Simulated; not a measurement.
## SnO2 (P4_2/mnm): V_Sn, q = −2

One charge state (−2) of a vacancy in SnO2 (P4_2/mnm), run in a cell of 72 host atoms with 1 Sn taken out.

Calculated with an electronic-structure code; plane-wave PAW DFT, PBEsol; relaxation and single points of a defect supercell at fixed charge in a uniform background.

### Step 1. The starting structure

The cell holds 71 atoms: 23 Sn and 48 O. Its edges and angles: a = 9.537 Å, b = 9.538 Å, c = 9.634 Å, α = 90.0°, β = 90.0°, γ = 90.0°. It derives from SnO2 (space group P4_2/mnm). Nearest the centre at fractional (0.500, 0.500, 0.667): O18 at 2.07 Å, O68 at 2.07 Å, O47 at 2.07 Å, O28 at 2.07 Å, O53 at 2.07 Å, O34 at 2.07 Å, Sn62 at 3.21 Å, Sn56 at 3.21 Å. The cell carries charge −2.

Screening for the image-charge correction: ε∞ = (4.60, 4.60, 4.91), ε0 = (13.48, 13.48, 10.41), from a response run on this crystal (DFPT, PBEsol) at that run's own cell.

The cell's shortest repeat is 9.5 Å.

### Step 2. Relaxing the atoms, PBEsol

Random displacements of about 0.05 Å break the site symmetry at the start, so that the relaxation can reach a distorted minimum if there is one. Forces are taken at one point at (¼, ¼, ¼). The cell holds 2 electrons more than the neutral one, with a uniform background that keeps it neutral on the whole.

A first try with fixed occupations did not converge (105 cycles in all, 1.9 min). This run has a Fermi–Dirac width of 0.01 eV.

qm2.relax_smeared/input.yaml reads:

```yaml
crystal:
  lattice:
    - [9.53658641, 0.0, 0.0]
    - [0.0, 9.53787139, 0.0]
    - [0.0, 0.0, 9.63413874]
  atoms:
    - { symbol: Sn, position: [0.25, 0.25, 0.16666667] }
    - { symbol: Sn, position: [0.0, 0.0, 0.0] }
    - { symbol: O, position: [0.1531256, 0.15317046, 0.0] }
    - { symbol: O, position: [0.4031256, 0.09682954, 0.16666667] }
    - { symbol: O, position: [0.0968744, 0.40317046, 0.16666667] }
    - { symbol: O, position: [0.3468744, 0.34682954, 0.0] }
    - { symbol: Sn, position: [0.25, 0.25, 0.5] }
    - { symbol: Sn, position: [0.0, 0.0, 0.33333333] }
    - { symbol: O, position: [0.1531256, 0.15317046, 0.33333333] }
    - { symbol: O, position: [0.4031256, 0.09682954, 0.5] }
    - { symbol: O, position: [0.0968744, 0.40317046, 0.5] }
    - { symbol: O, position: [0.3468744, 0.34682954, 0.33333333] }
    - { symbol: Sn, position: [0.25, 0.25, 0.83333333] }
    - { symbol: Sn, position: [0.0, 0.0, 0.66666667] }
    - { symbol: O, position: [0.1531256, 0.15317046, 0.66666667] }
    - { symbol: O, position: [0.4031256, 0.09682954, 0.83333333] }
    - { symbol: O, position: [0.0968744, 0.40317046, 0.83333333] }
    - { symbol: O, position: [0.3468744, 0.34682954, 0.66666667] }
    - { symbol: Sn, position: [0.25, 0.75, 0.16666667] }
    - { symbol: Sn, position: [0.0, 0.5, 0.0] }
    - { symbol: O, position: [0.1531256, 0.65317046, 0.0] }
    - { symbol: O, position: [0.4031256, 0.59682954, 0.16666667] }
    - { symbol: O, position: [0.0968744, 0.90317046, 0.16666667] }
    - { symbol: O, position: [0.3468744, 0.84682954, 0.0] }
    - { symbol: Sn, position: [0.25, 0.75, 0.5] }
    - { symbol: Sn, position: [0.0, 0.5, 0.33333333] }
    - { symbol: O, position: [0.1531256, 0.65317046, 0.33333333] }
    - { symbol: O, position: [0.4031256, 0.59682954, 0.5] }
    - { symbol: O, position: [0.0968744, 0.90317046, 0.5] }
    - { symbol: O, position: [0.3468744, 0.84682954, 0.33333333] }
    - { symbol: Sn, position: [0.25, 0.75, 0.83333333] }
    - { symbol: Sn, position: [0.0, 0.5, 0.66666667] }
    - { symbol: O, position: [0.1531256, 0.65317046, 0.66666667] }
    - { symbol: O, position: [0.4031256, 0.59682954, 0.83333333] }
    - { symbol: O, position: [0.0968744, 0.90317046, 0.83333333] }
    - { symbol: O, position: [0.3468744, 0.84682954, 0.66666667] }
    - { symbol: Sn, position: [0.75, 0.25, 0.16666667] }
    - { symbol: Sn, position: [0.5, 0.0, 0.0] }
    - { symbol: O, position: [0.6531256, 0.15317046, 0.0] }
    - { symbol: O, position: [0.9031256, 0.09682954, 0.16666667] }
    - { symbol: O, position: [0.5968744, 0.40317046, 0.16666667] }
    - { symbol: O, position: [0.8468744, 0.34682954, 0.0] }
    - { symbol: Sn, position: [0.75, 0.25, 0.5] }
    - { symbol: Sn, position: [0.5, 0.0, 0.33333333] }
    - { symbol: O, position: [0.6531256, 0.15317046, 0.33333333] }
    - { symbol: O, position: [0.9031256, 0.09682954, 0.5] }
    - { symbol: O, position: [0.5968744, 0.40317046, 0.5] }
    - { symbol: O, position: [0.8468744, 0.34682954, 0.33333333] }
    - { symbol: Sn, position: [0.75, 0.25, 0.83333333] }
    - { symbol: Sn, position: [0.5, 0.0, 0.66666667] }
    - { symbol: O, position: [0.6531256, 0.15317046, 0.66666667] }
    - { symbol: O, position: [0.9031256, 0.09682954, 0.83333333] }
    - { symbol: O, position: [0.5968744, 0.40317046, 0.83333333] }
    - { symbol: O, position: [0.8468744, 0.34682954, 0.66666667] }
    - { symbol: Sn, position: [0.75, 0.75, 0.16666667] }
    - { symbol: Sn, position: [0.5, 0.5, 0.0] }
    - { symbol: O, position: [0.6531256, 0.65317046, 0.0] }
    - { symbol: O, position: [0.9031256, 0.59682954, 0.16666667] }
    - { symbol: O, position: [0.5968744, 0.90317046, 0.16666667] }
    - { symbol: O, position: [0.8468744, 0.84682954, 0.0] }
    - { symbol: Sn, position: [0.75, 0.75, 0.5] }
    - { symbol: Sn, position: [0.5, 0.5, 0.33333333] }
    - { symbol: O, position: [0.6531256, 0.65317046, 0.33333333] }
    - { symbol: O, position: [0.9031256, 0.59682954, 0.5] }
    - { symbol: O, position: [0.5968744, 0.90317046, 0.5] }
    - { symbol: O, position: [0.8468744, 0.84682954, 0.33333333] }
    - { symbol: Sn, position: [0.75, 0.75, 0.83333333] }
    - { symbol: O, position: [0.6531256, 0.65317046, 0.66666667] }
    - { symbol: O, position: [0.9031256, 0.59682954, 0.83333333] }
    - { symbol: O, position: [0.5968744, 0.90317046, 0.83333333] }
    - { symbol: O, position: [0.8468744, 0.84682954, 0.66666667] }
  host:
    repeats: [2, 2, 3]
    atoms:
      - { symbol: Sn, position: [0.5, 0.5, 0.5] }
      - { symbol: Sn, position: [0.0, 0.0, 0.0] }
      - { symbol: O, position: [0.3062512, 0.30634092, 0.0] }
      - { symbol: O, position: [0.8062512, 0.19365908, 0.5] }
      - { symbol: O, position: [0.1937488, 0.80634092, 0.5] }
      - { symbol: O, position: [0.6937488, 0.69365908, 0.0] }
total_charge: -2
basis:
  ecutwfc: 420
  xc_grid: 2
hamiltonian:
  xc: pbesol
  pseudopotentials: { kind: paw, paw: { folder: soft_1 }, xc_functional: pbe }
kpoints:
  mp_grid: { grid: [1, 1, 1], shift: [0.25, 0.25, 0.25] }
scf:
  occupations: { method: fermi_dirac, width: 0.01 }
  max_iter: 80
output:
  forces: true
  charged_corrections:
    epsilon: [4.6, 4.6, 4.91]
    static_epsilon: [13.48, 13.48, 10.41]
    defect_position: [0.5, 0.5, 0.666667]
relax:
  f_tol: 0.02
  max_steps: 80
  random_displacement: { amplitude: 0.05, seed: 5451 }
checkpoint:
  write: "../qm2.relax_smeared.run"
  compress: false
  write_wavefunctions: true
  write_every: 100000
```

The run is started by

```bash
> dft run input.yaml --threads 4 --pin off --max-ram 15073MiB --backend cpu --events-out ev --progress --plain --runs-dir out
```

Numbers of over 12 decimals in the logs are rounded to 6 here.

The log of the run:

```text
[... repeated set-up lines and file paths are left out, and long positions are rounded to six places ...]
Engine: dft, aarch64-unknown-linux-gnu
Pseudopotentials: kind: paw
Pseudopotential: Sn, paw, valence charge 14, recommended cutoff 420 eV (normal), soft_1/Sn.paw
Pseudopotential: O, paw, valence charge 6, recommended cutoff 420 eV (normal), soft_1/O.paw
Functional definition: PBEsol
  exchange = pbesol_x
  correlation = pbesol_c
Crystal: 71 atoms, lattice volume = 876.309 Å³
Basis set: ecut = 420 eV, 17113 PW (Γ), exchange–correlation on 128×128×144 points (8 copies of the dense FFT grid, shifted against one another)
Bands: 377, of which v1, the nominal top of the filled ones, is band 306 counted from 1 (305 counted from 0)
Symmetry: 1 space group operations
k-points: 1
Non-local potential: Sn, projectors of the file, l = 0: 2, l = 1: 2, l = 2: 2, l = 3: 1
Non-local potential: O, projectors of the file, l = 0: 2, l = 1: 2, l = 2: 1
PAW form: soft (Blöchl's): semilocal exchange-correlation on the pseudo side does not see the compensation charge
PAW frozen core: Sn, regenerated for the run's functional, and the local potential with it (the file was generated under x = pbe(κ = 0.804, μ = 0.219515), c = pbe(β = 0.066725))
PAW frozen core: O, regenerated for the run's functional, and the local potential with it (the file was generated under x = pbe(κ = 0.804, μ = 0.219515), c = pbe(β = 0.066725))
PAW one-centre angular grid: Sn, 590 points (default); XC on 64 Gauss nodes
PAW one-centre angular grid: O, 110 points (default); XC on 64 Gauss nodes
Initial density: superposition of atomic densities (chi_scale 0.1, normalization cell, long waves kept (reshape's long-wave potential 0.47 eV rms))
Initial wavefunctions: pseudopotential atomic-orbital guess
Functional: x = pbesol(κ = 0.804, μ = 0.123457), c = pbesol(β = 0.046)
SCF iter   1: F=—  HF=-163741.670071 eV  |F-HF|=—  |Δ(HF+E_count)|=         —  Δρ=6.76e-2  dr2=3.18e1  ethr=3.10e-3  ⟨swp⟩=5.0  Hψ=1370  notcnv=0  defer=48
preconditioner: auto → Resta (q_TF=auto, 2.570 Å⁻¹)  ε∞=3.5  [insulator: Δε(μ)=0.259 eV  Ē_g=19.472 eV  σ=0.010 eV  W_gap=1.00  n_scr=250 (ndim 8)  ℏωp=31.0 eV  f_vac=0.004  D(μ)=0.00/eV (n_scr^D=0)  ε∞_Penn≈3.5]
SCF iter   2: F=—  HF=-163737.561397 eV  |F-HF|=—  |Δ(HF+E_count)|=    4.11e0  Δρ=3.54e-2  dr2=8.67e0  ethr=3.10e-3  ⟨swp⟩=3.0  Hψ=740  notcnv=0  defer=66
SCF iter   3: F=—  HF=-163736.627099 eV  |F-HF|=—  |Δ(HF+E_count)|=   9.34e-1  Δρ=2.01e-2  dr2=3.25e0  ethr=1.42e-3  ⟨swp⟩=3.0  Hψ=503  notcnv=0  defer=66
SCF iter   4: F=—  HF=-163736.509791 eV  |F-HF|=—  |Δ(HF+E_count)|=   1.17e-1  Δρ=1.10e-2  dr2=4.54e-1  ethr=5.32e-4  ⟨swp⟩=2.0  Hψ=435  notcnv=0  defer=66
SCF iter   5: F=—  HF=-163736.521178 eV  |F-HF|=—  |Δ(HF+E_count)|=   1.14e-2  Δρ=8.44e-3  dr2=3.14e-1  ethr=7.41e-5  ⟨swp⟩=2.0  Hψ=465  notcnv=0  defer=66
SCF iter   6: F=—  HF=-163736.494903 eV  |F-HF|=—  |Δ(HF+E_count)|=   2.63e-2  Δρ=3.53e-3  dr2=1.03e-1  ethr=5.13e-5  ⟨swp⟩=1.0  Hψ=311  notcnv=0  defer=66
SCF iter   7: F=—  HF=-163736.490788 eV  |F-HF|=—  |Δ(HF+E_count)|=   4.11e-3  Δρ=1.83e-3  dr2=3.81e-2  ethr=1.68e-5  ⟨swp⟩=1.0  Hψ=311  notcnv=0  defer=66
SCF iter   8: F=—  HF=-163736.493195 eV  |F-HF|=—  |Δ(HF+E_count)|=   2.41e-3  Δρ=2.89e-3  dr2=4.39e-2  ethr=6.23e-6  ⟨swp⟩=2.0  Hψ=320  notcnv=0  defer=66
SCF iter   9: F=—  HF=-163736.491593 eV  |F-HF|=—  |Δ(HF+E_count)|=   1.60e-3  Δρ=1.16e-3  dr2=5.61e-3  ethr=6.23e-6  ⟨swp⟩=1.0  Hψ=311  notcnv=0  defer=66
SCF iter  10: F=—  HF=-163736.492422 eV  |F-HF|=—  |Δ(HF+E_count)|=   8.30e-4  Δρ=3.10e-4  dr2=4.14e-4  ethr=9.17e-7  ⟨swp⟩=1.0  Hψ=311  notcnv=0  defer=66
SCF iter  11: F=—  HF=-163736.492394 eV  |F-HF|=—  |Δ(HF+E_count)|=   2.82e-5  Δρ=1.30e-4  dr2=1.53e-4  ethr=6.77e-8  ⟨swp⟩=2.0  Hψ=455  notcnv=0  defer=66
SCF iter  12: F=—  HF=-163736.492396 eV  |F-HF|=—  |Δ(HF+E_count)|=   1.84e-6  Δρ=1.74e-4  dr2=1.97e-4  ethr=2.50e-8  ⟨swp⟩=2.0  Hψ=312  notcnv=0  defer=66
SCF iter  13: F=—  HF=-163736.492390 eV  |F-HF|=—  |Δ(HF+E_count)|=   6.45e-6  Δρ=9.56e-5  dr2=6.00e-5  ethr=2.50e-8  ⟨swp⟩=1.0  Hψ=311  notcnv=0  defer=66
SCF iter  14: F=-163736.492386 eV  HF=-163736.492387 eV  |F-HF|=1.40e-6  |Δ(HF+E_count)|=   2.14e-6  Δρ=1.45e-5  dr2=1.78e-6  ethr=1.63e-9  ⟨swp⟩=3.0  Hψ=907  notcnv=0
SCF 1 converged in 14 iterations: F = -163736.492386 eV  dr2 = 1.78e-6
  greatest PAW one-centre occupation: 0.997 electrons in one spin orbital (limit 2), on the Sn atom at site 13 (counted from 0), in its partial waves of l = 2
relax step   1: F+E_penalty+E_count = -163736.49238598 eV  Δ(F+E_penalty+E_count) = +0.000e0 eV  max|allowed force component| = 3.336e0 eV/Å  Δτ_max = 0.0000 Å  (14 SCF iters, dr2 threshold 1.00e-5 eV, accepted)
[... the SCF cycles and remarks between the steps are left out from here to the last step ...]
relax step   2: F+E_penalty+E_count = -163738.58482552 eV  Δ(F+E_penalty+E_count) = -2.092e0 eV  max|allowed force component| = 7.730e-1 eV/Å  Δτ_max = 0.1184 Å  (16 SCF iters, dr2 threshold 1.00e-4 eV, accepted)
relax step   3: F+E_penalty+E_count = -163738.85489108 eV  Δ(F+E_penalty+E_count) = -2.701e-1 eV  max|allowed force component| = 1.742e-1 eV/Å  Δτ_max = 0.1235 Å  (13 SCF iters, dr2 threshold 3.73e-5 eV, accepted)
relax step   4: F+E_penalty+E_count = -163738.86815439 eV  Δ(F+E_penalty+E_count) = -1.326e-2 eV  max|allowed force component| = 1.422e-1 eV/Å  Δτ_max = 0.0521 Å  (17 SCF iters, dr2 threshold 1.90e-6 eV, accepted)
relax step   5: F+E_penalty+E_count = -163738.85190786 eV  Δ(F+E_penalty+E_count) = +1.625e-2 eV  max|allowed force component| = 1.219e-1 eV/Å  Δτ_max = 0.0973 Å  (12 SCF iters, dr2 threshold 1.26e-6 eV, rejected (line search))
relax step   6: F+E_penalty+E_count = -163738.84415507 eV  Δ(F+E_penalty+E_count) = +2.400e-2 eV  max|allowed force component| = 2.533e-1 eV/Å  Δτ_max = 0.0398 Å  (17 SCF iters, rejected (line search))
SCF iter   1: F=—  HF=-163738.879974 eV  |F-HF|=—  |Δ(HF+E_count)|=         —  Δρ=2.55e-3  dr2=3.43e-2  ethr=9.17e-5  ⟨swp⟩=5.0  Hψ=916  notcnv=0  defer=66
SCF iter   2: F=—  HF=-163738.880338 eV  |F-HF|=—  |Δ(HF+E_count)|=   3.64e-4  Δρ=2.70e-3  dr2=2.61e-2  ethr=5.60e-6  ⟨swp⟩=2.0  Hψ=718  notcnv=0  defer=66
SCF iter   3: F=—  HF=-163738.878896 eV  |F-HF|=—  |Δ(HF+E_count)|=   1.44e-3  Δρ=2.41e-3  dr2=2.93e-2  ethr=4.26e-6  ⟨swp⟩=2.0  Hψ=477  notcnv=0  defer=66
SCF iter   4: F=—  HF=-163738.877682 eV  |F-HF|=—  |Δ(HF+E_count)|=   1.21e-3  Δρ=1.35e-3  dr2=1.17e-2  ethr=4.26e-6  ⟨swp⟩=1.0  Hψ=311  notcnv=0  defer=66
SCF iter   5: F=—  HF=-163738.877197 eV  |F-HF|=—  |Δ(HF+E_count)|=   4.85e-4  Δρ=6.13e-4  dr2=3.11e-3  ethr=1.91e-6  ⟨swp⟩=1.0  Hψ=311  notcnv=0  defer=66
SCF iter   6: F=—  HF=-163738.877100 eV  |F-HF|=—  |Δ(HF+E_count)|=   9.66e-5  Δρ=3.13e-4  dr2=1.13e-3  ethr=5.08e-7  ⟨swp⟩=1.0  Hψ=311  notcnv=0  defer=66
SCF iter   7: F=—  HF=-163738.877061 eV  |F-HF|=—  |Δ(HF+E_count)|=   3.92e-5  Δρ=1.51e-4  dr2=2.72e-4  ethr=1.84e-7  ⟨swp⟩=2.0  Hψ=312  notcnv=0  defer=66
SCF iter   8: F=—  HF=-163738.877091 eV  |F-HF|=—  |Δ(HF+E_count)|=   2.96e-5  Δρ=1.13e-4  dr2=1.23e-4  ethr=4.45e-8  ⟨swp⟩=1.0  Hψ=311  notcnv=0  defer=66
SCF iter   9: F=—  HF=-163738.877081 eV  |F-HF|=—  |Δ(HF+E_count)|=   9.67e-6  Δρ=6.91e-5  dr2=6.37e-5  ethr=2.01e-8  ⟨swp⟩=1.0  Hψ=311  notcnv=0  defer=66
SCF iter  10: F=—  HF=-163738.878061 eV  |F-HF|=—  |Δ(HF+E_count)|=   9.80e-4  Δρ=3.54e-5  dr2=1.50e-5  ethr=1.04e-8  ⟨swp⟩=1.0  Hψ=311  notcnv=0  defer=66
SCF iter  11: F=—  HF=-163738.878061 eV  |F-HF|=—  |Δ(HF+E_count)|=   1.43e-8  Δρ=1.87e-5  dr2=4.58e-6  ethr=2.46e-9  ⟨swp⟩=1.0  Hψ=311  notcnv=0  defer=66
SCF iter  12: F=—  HF=-163738.878061 eV  |F-HF|=—  |Δ(HF+E_count)|=   5.03e-9  Δρ=1.09e-5  dr2=1.33e-6  ethr=7.49e-10  ⟨swp⟩=1.0  Hψ=311  notcnv=0  defer=66
SCF iter  13: F=—  HF=-163738.878061 eV  |F-HF|=—  |Δ(HF+E_count)|=   4.87e-8  Δρ=8.22e-6  dr2=8.79e-7  ethr=2.17e-10  ⟨swp⟩=1.0  Hψ=311  notcnv=0  defer=66
SCF iter  14: F=—  HF=-163738.878061 eV  |F-HF|=—  |Δ(HF+E_count)|=   3.70e-8  Δρ=6.29e-6  dr2=3.33e-7  ethr=1.44e-10  ⟨swp⟩=1.0  Hψ=311  notcnv=0  defer=66
SCF iter  15: F=—  HF=-163738.878061 eV  |F-HF|=—  |Δ(HF+E_count)|=   1.52e-8  Δρ=4.14e-6  dr2=1.45e-7  ethr=5.43e-11  ⟨swp⟩=1.0  Hψ=311  notcnv=0  defer=66
SCF iter  16: F=-163738.878061 eV  HF=-163738.878061 eV  |F-HF|=4.34e-8  |Δ(HF+E_count)|=   3.55e-9  Δρ=2.06e-6  dr2=4.99e-8  ethr=1.63e-11  ⟨swp⟩=3.0  Hψ=833  notcnv=0
SCF 7 converged in 16 iterations: F = -163738.878061 eV  dr2 = 4.99e-8
relax step   7: F+E_penalty+E_count = -163738.87806096 eV  Δ(F+E_penalty+E_count) = -9.907e-3 eV  max|allowed force component| = 9.644e-3 eV/Å  Δτ_max = 0.0182 Å  (16 SCF iters, accepted)
NSCF: frozen V_eff on 1 k-points
the band table was solved once a step of the walk had ended and its energy, with any forces and stress, was formed, with the checks that follow a solve (1540 applications of the Hamiltonian). They found nothing against the state; [...]
SCF converged after 16 iterations
Free energy (F): -163738.878061 eV
Harris-Foulkes:  -163738.878061 eV  (|F-HF|=4.34e-8)
Internal energy: -163738.858919 eV  (E = F + TS)
E sigma→0 (E₀):  -163738.868490 eV
Entropy (-TS):   -0.019142 eV (-0.270 meV/atom)
Fermi energy:    8.628435 eV
--- Per-component energies (eV) ---
  E_band       = -1797.792209
  E_kinetic    = 12028.432393
  E_local      = -39160.139867  (includes V_loc(G=0)·N_el)
  E_nonlocal   = 5931.833961
  E_hartree    = 17632.652774
  E_xc         = -6252.609520
  E_vxc        = -6201.526655  (∫ρ·V_xc dr)
  E_paw        = -106448.911366  (= ΣΔE_a)
  E_vpaw       = -9661.742437  (= ΣTr[D̂ρ^β])
  E_aug_tail   = 0.045942  (compensation charges beyond the density's cutoff)
  E_ewald      = -47478.408366
  E_core_change = 8.245129  (= ΣΔE_core)
  E_smearing   = -0.019142  (= −TS)
  E_closure    = 0.000000  (closes the sum)
  E_deformation_potential = -34.029357  (in the stress; not in F)
  Σ components = -163738.878061   (vs F -163738.878061, Δ=0.00e0)
--- Forces (eV/Å), atoms counted from 1 ---
  atom   1  Sn    -0.00170416     0.00418863     0.00077391
  atom   2  Sn    -0.00100924     0.00265135     0.00734812
  [... 15 atoms left out ...]
  atom  18  O     -0.00448418     0.00120779    -0.00138551
  [... 9 atoms left out ...]
  atom  28  O     -0.00205807    -0.00347239    -0.00299198
  [... 5 atoms left out ...]
  atom  34  O     -0.00392523    -0.00089341     0.00009331
  [... 1 atom left out ...]
  atom  36  O     -0.00541411     0.00085154     0.00084499
  [... 10 atoms left out ...]
  atom  47  O     -0.00361203     0.00368982    -0.00335715
  [... 3 atoms left out ...]
  atom  51  O      0.00183915    -0.00128321     0.00035811
  [... 1 atom left out ...]
  atom  53  O     -0.00279617     0.00381641    -0.00051063
  [... 2 atoms left out ...]
  atom  56  Sn    -0.00077036     0.00077910    -0.00196527
  [... 5 atoms left out ...]
  atom  62  Sn    -0.00326569    -0.00588120     0.00035721
  [... 5 atoms left out ...]
  atom  68  O      0.00303593    -0.00548273    -0.00093305
  [... 3 atoms left out ...]
  max |Σ_I F_I| component: 1.13e-5 eV/Å
--- Charged-cell corrections in eV (Makov–Payne, q = -2.000 e, ε = [13.480, 13.480, 10.410]) ---
  F (periodic)     = -163738.878061  (uncorrected; the corrections below are reported, never added to it)
  E_corr1          = +0.685827  (monopole, q²α_M/2ε̄L, of the cell on which ε is isotropic)
  F Makov-Payne    = -163738.192234  (F + E_corr1; no measured alignment; for a localised charge, not one spread in a band: unchecked)
  no potential alignment in this run, which stands beside a crystal: run the host's input off dft write-host-input, and read the two finished runs by dft place-levels (neither reads a slab, a wire or a sheet, whose cell leaves a vacuum)
--- Band table (eV) ---
  k-point 0: bands = ["-12.4621", "-12.4183", "-12.3254", "-12.3089", [... 369 left out ...] "19.3609", "19.4372", "19.4920", "19.5543"]
--- Relaxed structure (7 steps of the walk, 5 accepted, 0 SCFs on fresh bases) ---
  F+E_penalty+E_count = -163738.87806096 eV   max|allowed force component| = 9.644e-3 eV/Å
  atoms:
    - { symbol: Sn, position: [0.249257, 0.249326, 0.166788] }
    - { symbol: Sn, position: [0.000353, 0.000391, -0.000575] }
    [... 15 atoms left out ...]
    - { symbol: O, position: [0.346017, 0.345933, 0.665924] }
    [... 9 atoms left out ...]
    - { symbol: O, position: [0.400795, 0.604084, 0.489607] }
    [... 5 atoms left out ...]
    - { symbol: O, position: [0.396567, 0.599816, 0.843743] }
    [... 1 atom left out ...]
    - { symbol: O, position: [0.343349, 0.851759, 0.666665] }
    [... 10 atoms left out ...]
    - { symbol: O, position: [0.603888, 0.400615, 0.489552] }
    [... 3 atoms left out ...]
    - { symbol: O, position: [0.656911, 0.148577, 0.666579] }
    [... 1 atom left out ...]
    - { symbol: O, position: [0.599618, 0.396354, 0.843815] }
    [... 2 atoms left out ...]
    - { symbol: Sn, position: [0.500348, 0.500381, -0.005731] }
    [... 5 atoms left out ...]
    - { symbol: Sn, position: [0.499925, 0.499980, 0.339088] }
    [... 5 atoms left out ...]
    - { symbol: O, position: [0.654160, 0.654510, 0.667318] }
    [... 3 atoms left out ...]
```

It took 2.4 min on 4 threads of Arm Neoverse V2, shared host; peak memory 2.1 GiB.

Step by step:

| step | energy less that of the first step (eV) | largest force component (eV/Å) |
| --- | --- | --- |
| 1 | 0.0000 | 3.3357 |
| 2 | -2.0924 | 0.7730 |
| 3 | -2.3625 | 0.1742 |
| 4 | -2.3758 | 0.1422 |
| 5 | -2.3595 | 0.1219 |
| 6 | -2.3518 | 0.2533 |
| 7 | -2.3857 | 0.0096 |

Relaxation steps 5, 6 were tried and not accepted.

The atoms that moved most (Å, from the sites as typed, ahead of the random displacement):

| atom | dx | dy | dz | length |
| --- | --- | --- | --- | --- |
| O53 | 0.025 | -0.067 | 0.101 | 0.124 |
| O28 | -0.023 | 0.068 | -0.100 | 0.123 |
| O47 | 0.066 | -0.026 | -0.100 | 0.123 |
| O34 | -0.064 | 0.027 | 0.101 | 0.122 |
| O42 | 0.053 | -0.036 | 0.020 | 0.068 |
| O24 | -0.036 | 0.053 | 0.020 | 0.068 |
| O45 | 0.036 | -0.053 | -0.020 | 0.067 |
| O27 | -0.053 | 0.035 | -0.020 | 0.066 |

The largest force component ends at 0.0096 eV/Å, within the tolerance of 0.02 eV/Å. The energy fell by 2.39 eV, counted from the randomly displaced start.

Neighbours of the ideal centre at the end:

| atom | distance (Å) |
| --- | --- |
| O18 | 2.077 |
| O68 | 2.082 |
| O34 | 2.189 |
| O28 | 2.189 |
| O47 | 2.189 |
| O53 | 2.189 |
| Sn62 | 3.156 |
| Sn56 | 3.156 |

[end of part 1 of 2]

[Logs are printed without paths, hosts, clocks, repeated set-up lines and the standing remarks that a program may print on its own settings, such as how far it seeks lower states.]

[Hosts, paths, dates, database ids (printed as entryN), source tags and the programs' standing remarks are cut or masked in the printed files.]

[A defect's name tells the site on which it was built; relaxed atoms can leave that site.]

[For some hosts the program warned that the k-mesh of the response run may be too coarse for force constants and the static dielectric constant; such warnings are not shown here.]
